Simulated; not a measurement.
# Simulated XPS, UPS and emission spectra of PtTe2, part 4 of 4

What would valence photoemission of PtTe2 look like, and what sets its shape?

What experiments report for this system:
- Band energy, type-II Dirac point, binding energy below Fermi level: 0.8 eV (ARPES (earlier work); rounded literature ARPES value quoted in the introduction). Quoted in “Topological Type-II Dirac Fermions Approaching the Fermi Level in a Transition Metal Dichalcogenide NiTe2”, 2018, arxiv:1808.07610.
- Band energy, new 3D Dirac-like dispersion, seen near kz of D, relative to Fermi level: -1.4 eV (ARPES; flux-grown single crystal; Dirac-like feature marked by arrow in ARPES map; energy belongs to a kz near the bulk Dirac point D). “New three-dimensional dispersion in the type-II Dirac semimetals PtTe2 and PdTe2 revealed through Angle Resolved Photoemission Spectroscopy”, 2024, arxiv:2312.15371.
- Band energy, type-II Dirac point, depth below the Fermi level: 0.8 eV (observed value quoted from earlier work; Rounded literature value quoted in passing; depth is relative to the Fermi level, so it depends on the doping of the cited sample.). Quoted in “Defect-induced helicity dependent terahertz emission in Dirac semimetal PtTe2 thin films”, 2024, pmc:10960839.

DFT, PBE, plane-wave PAW, default files, scalar-relativistic (the session's first sound run).

So far. Step 2 (Self-consistent run, DOS and bands): At the Fermi level the DOS is 1.06 states/eV a cell, and on the broadened curves Te 5p holds 61 % of the total there.

The database entry behind the starting cell differs from later determinations by our own check (about 0.4 % short, ideal inner coordinate), so it need not match the best structure at ambient conditions.

## 6. Other settings

This step: DFT, PBE, plane-wave PAW, default files, scalar-relativistic; changed: hamiltonian.dispersion = "d4", hamiltonian.pseudopotentials = {"kind": "nc", "accuracy": "standard"}, crystal.symmetry = {"detect": false}.

Other settings are tried.

input.yaml

```yaml
crystal:
  lattice:
    - [4.01, 0.0, 0.0]
    - [-2.005, 3.4727618692, 0.0]
    - [0.0, 0.0, 5.201]
  atoms:
    - { symbol: Pt, position: [0.0, 0.0, 0.0] }
    - { symbol: Te, position: [0.6666666667, 0.3333333333, 0.75] }
    - { symbol: Te, position: [0.3333333333, 0.6666666667, 0.25] }
  symmetry: { detect: false }
kpoints:
  mp_grid: { grid: [6, 6, 6] }
scf:
  occupations: { method: fermi_dirac, width: 0.02 }
  n_extra_bands: 10
hamiltonian:
  xc: pbe
  pseudopotentials: { kind: nc, accuracy: standard }
  dispersion: d4
output:
  forces: true
  stress: true
  dos:
    projected: true
    de: 0.05
    e_range: [-30, 12]
    nscf_kmesh: { grid: [12, 12, 10] }
```

Launch:

```console
$ dft run input.yaml --threads 2 --pin off --max-ram 4096MiB --backend cpu --events-out ev --progress --plain --runs-dir out
```

Numbers of over 12 decimals in the logs are rounded to 6 here.

The program printed:

```text
scf.n_extra_bands = 10 over 25 filled bands (N_el = 50.0): the run solves 35 bands
Engine: dft, aarch64-unknown-linux-gnu
Pseudopotentials: kind: nc
Pseudopotential: Pt, nc, valence charge 18, recommended cutoff 1142.878222 eV (normal), Pt.nc.paw (PseudoDojo's, or run here from an input of PseudoDojo's; its table is named by hamiltonian.pseudopotentials.accuracy)
Pseudopotential: Te, nc, valence charge 16, recommended cutoff 1120 eV (normal), Te.nc.paw (PseudoDojo's, or run here from an input of PseudoDojo's; its table is named by hamiltonian.pseudopotentials.accuracy)
Functional definition: PBE
  parameter kappa = 0.804
  parameter beta = 0.066725
  exchange = pbe_x(kappa = kappa, mu = beta*pi^2/3)
  correlation = pbe_c(beta = beta)
Crystal: 3 atoms, lattice volume = 72.428 Å³
Basis set: ecut = 1142.878222 eV, 6353 PW (Γ), exchange–correlation on 90×90×120 points (8 copies of the dense FFT grid, shifted against one another)
Bands: 35, of which v1, the nominal top of the filled ones, is band 25 counted from 1 (24 counted from 0)
Symmetry: 1 space group operations
k-points: 112 of 216 (time reversal used)
Non-local potential: Pt, projectors of the file, l = 0: 2, l = 1: 2, l = 2: 2, l = 3: 2
Non-local potential: Te, projectors of the file, l = 0: 3, l = 1: 2, l = 2: 2, l = 3: 2
Initial density: superposition of atomic densities (chi_scale 0.1, normalization cell, long waves kept (reshape's long-wave potential 0.01 eV rms))
Initial wavefunctions: pseudopotential atomic-orbital guess
Functional: x = pbe(κ = 0.804, μ = 0.219515), c = pbe(β = 0.066725)
SCF iter   1: F=—  HF=-9260.104406 eV  |F-HF|=—  |Δ(HF+E_count)|=         —  Δρ=8.07e-2  dr2=5.54e0  ethr=3.10e-3  ⟨swp⟩=7.1  Hψ=18351  notcnv=0  defer=30
preconditioner: auto → Kerker (q_TF=auto, 2.565 Å⁻¹)  [metal: Δε(μ)=0.039 eV  Ē_g=11.668 eV  σ=0.020 eV  W_gap=0.45  n_scr=22 (ndim 8)  ℏωp=20.5 eV  f_vac=0.006  D(μ)=1.86/eV (n_scr^D=8)]
SCF iter   2: F=—  HF=-9259.140133 eV  |F-HF|=—  |Δ(HF+E_count)|=   9.64e-1  Δρ=1.83e-2  dr2=9.76e-2  ethr=3.10e-3  ⟨swp⟩=3.1  Hψ=9372  notcnv=0  defer=403
SCF iter   3: F=—  HF=-9259.140427 eV  |F-HF|=—  |Δ(HF+E_count)|=   2.93e-4  Δρ=1.01e-2  dr2=3.72e-2  ethr=1.95e-4  ⟨swp⟩=2.0  Hψ=6300  notcnv=0  defer=403
SCF iter   4: F=—  HF=-9259.142252 eV  |F-HF|=—  |Δ(HF+E_count)|=   1.83e-3  Δρ=1.15e-3  dr2=1.22e-3  ethr=7.43e-5  ⟨swp⟩=2.0  Hψ=4219  notcnv=0  defer=406
SCF iter   5: F=—  HF=-9259.142611 eV  |F-HF|=—  |Δ(HF+E_count)|=   3.58e-4  Δρ=4.46e-4  dr2=1.82e-4  ethr=2.43e-6  ⟨swp⟩=2.0  Hψ=5436  notcnv=0  defer=406
SCF iter   6: F=—  HF=-9259.142699 eV  |F-HF|=—  |Δ(HF+E_count)|=   8.78e-5  Δρ=1.51e-4  dr2=1.62e-5  ethr=3.64e-7  ⟨swp⟩=2.1  Hψ=6014  notcnv=0  defer=406
SCF iter   7: F=—  HF=-9259.142532 eV  |F-HF|=—  |Δ(HF+E_count)|=   1.67e-4  Δρ=3.76e-5  dr2=7.80e-7  ethr=3.24e-8  ⟨swp⟩=2.8  Hψ=6405  notcnv=0  defer=406
SCF iter   8: F=-9259.142532 eV  HF=-9259.142532 eV  |F-HF|=5.04e-8  |Δ(HF+E_count)|=   6.07e-7  Δρ=9.69e-6  dr2=6.39e-8  ethr=2.00e-10  ⟨swp⟩=12.5  Hψ=23538  notcnv=0
SCF 1 converged in 8 iterations: F = -9259.142532 eV  dr2 = 6.39e-8
NSCF: frozen V_eff on 724 k-points
```

Run time: 2.3 min. Hardware: 2 threads of Arm Neoverse V2, shared host; peak memory 3.4 GiB.

The run was cut off at the time limit after its SCF cycle had converged; no result of it is taken.

## 7. What came out

| Property | Result |
| --- | --- |
| least gap on the mesh and the path | under 0.05 eV or none |
| strongest listed peak within 13 eV of the zero, at 1486.7 eV | 4.3 eV binding, mostly Pt 5d |
| strongest listed peak within 13 eV of the zero, at 21.2 eV | 4.3 eV binding, mostly Pt 5d |
| Pt 5d centre of the filled part | -4.56 eV (8.9 states an atom) |
| PBE (11 s on 2 threads) | no clear gap, highest Al Kα peak within 13 eV at 4.3 eV (Pt 5d) |
| spin–orbit (2.4 min on 2 threads) | no clear gap, highest Al Kα peak within 13 eV at 3.7 eV (Pt 5d) |
| LDA (11 s on 2 threads) | no clear gap, highest Al Kα peak within 13 eV at 4.3 eV (Pt 5d) |
| another set of paw files (17 s on 2 threads) | no clear gap, highest Al Kα peak within 13 eV at 4.3 eV (Pt 5d) |

What this shows: PtTe2 is without a gap at the base level, and its valence spectrum changes with photon energy as the shells' cross sections do. At 21.2 eV the valence spectrum has its highest listed peaks within 10.8 eV at 2.9 eV (Pt 5d), 3.8 eV (Pt 5d), 4.3 eV (Pt 5d), 5.6 eV (Pt 5d) and 5.8 eV (Pt 5d). At 1486.7 eV the valence spectrum has its highest listed peaks within 13 eV at 2.9 eV (Pt 5d), 3.8 eV (Pt 5d), 4.3 eV (Pt 5d), 5.6 eV (Pt 5d) and 5.8 eV (Pt 5d). The shell named is the one with most of the intensity, cross sections included, not always the one with most states there. In the main run, from 1486.7 eV towards hard X-rays the Te 5s share grows by 11 points, as its cross section falls more slowly with photon energy than those of the shells it gains on. No difference from the measured values is worked out, since they weren't matched one to one with these outputs. At 21.2 eV the area is led by Pt 5d (74 %), at 8047.8 eV by Pt 5d (55 %). Kohn–Sham levels aren't quasiparticle energies, so peak positions are approximate. Each run has its own recipe for the spectra (widths, photon energies, in some runs the light), so peak heights and places can differ between runs for that reason too.

[Logs are printed without paths, hosts, clocks, repeated set-up lines and the standing remarks that a program may print on its own settings, such as how far it seeks lower states.]

[Hosts, paths, dates, database ids (printed as entryN), source tags and the programs' standing remarks are cut or masked in the printed files.]

[Maps of the electrostatic potential energy from the program leave out the sawtooth potential of an applied field or a dipole correction, so their vacuum need not be flat; work functions include it.]

[Peak lists hold at most the 14 tallest peaks of each spectrum; further lines can be left out.]
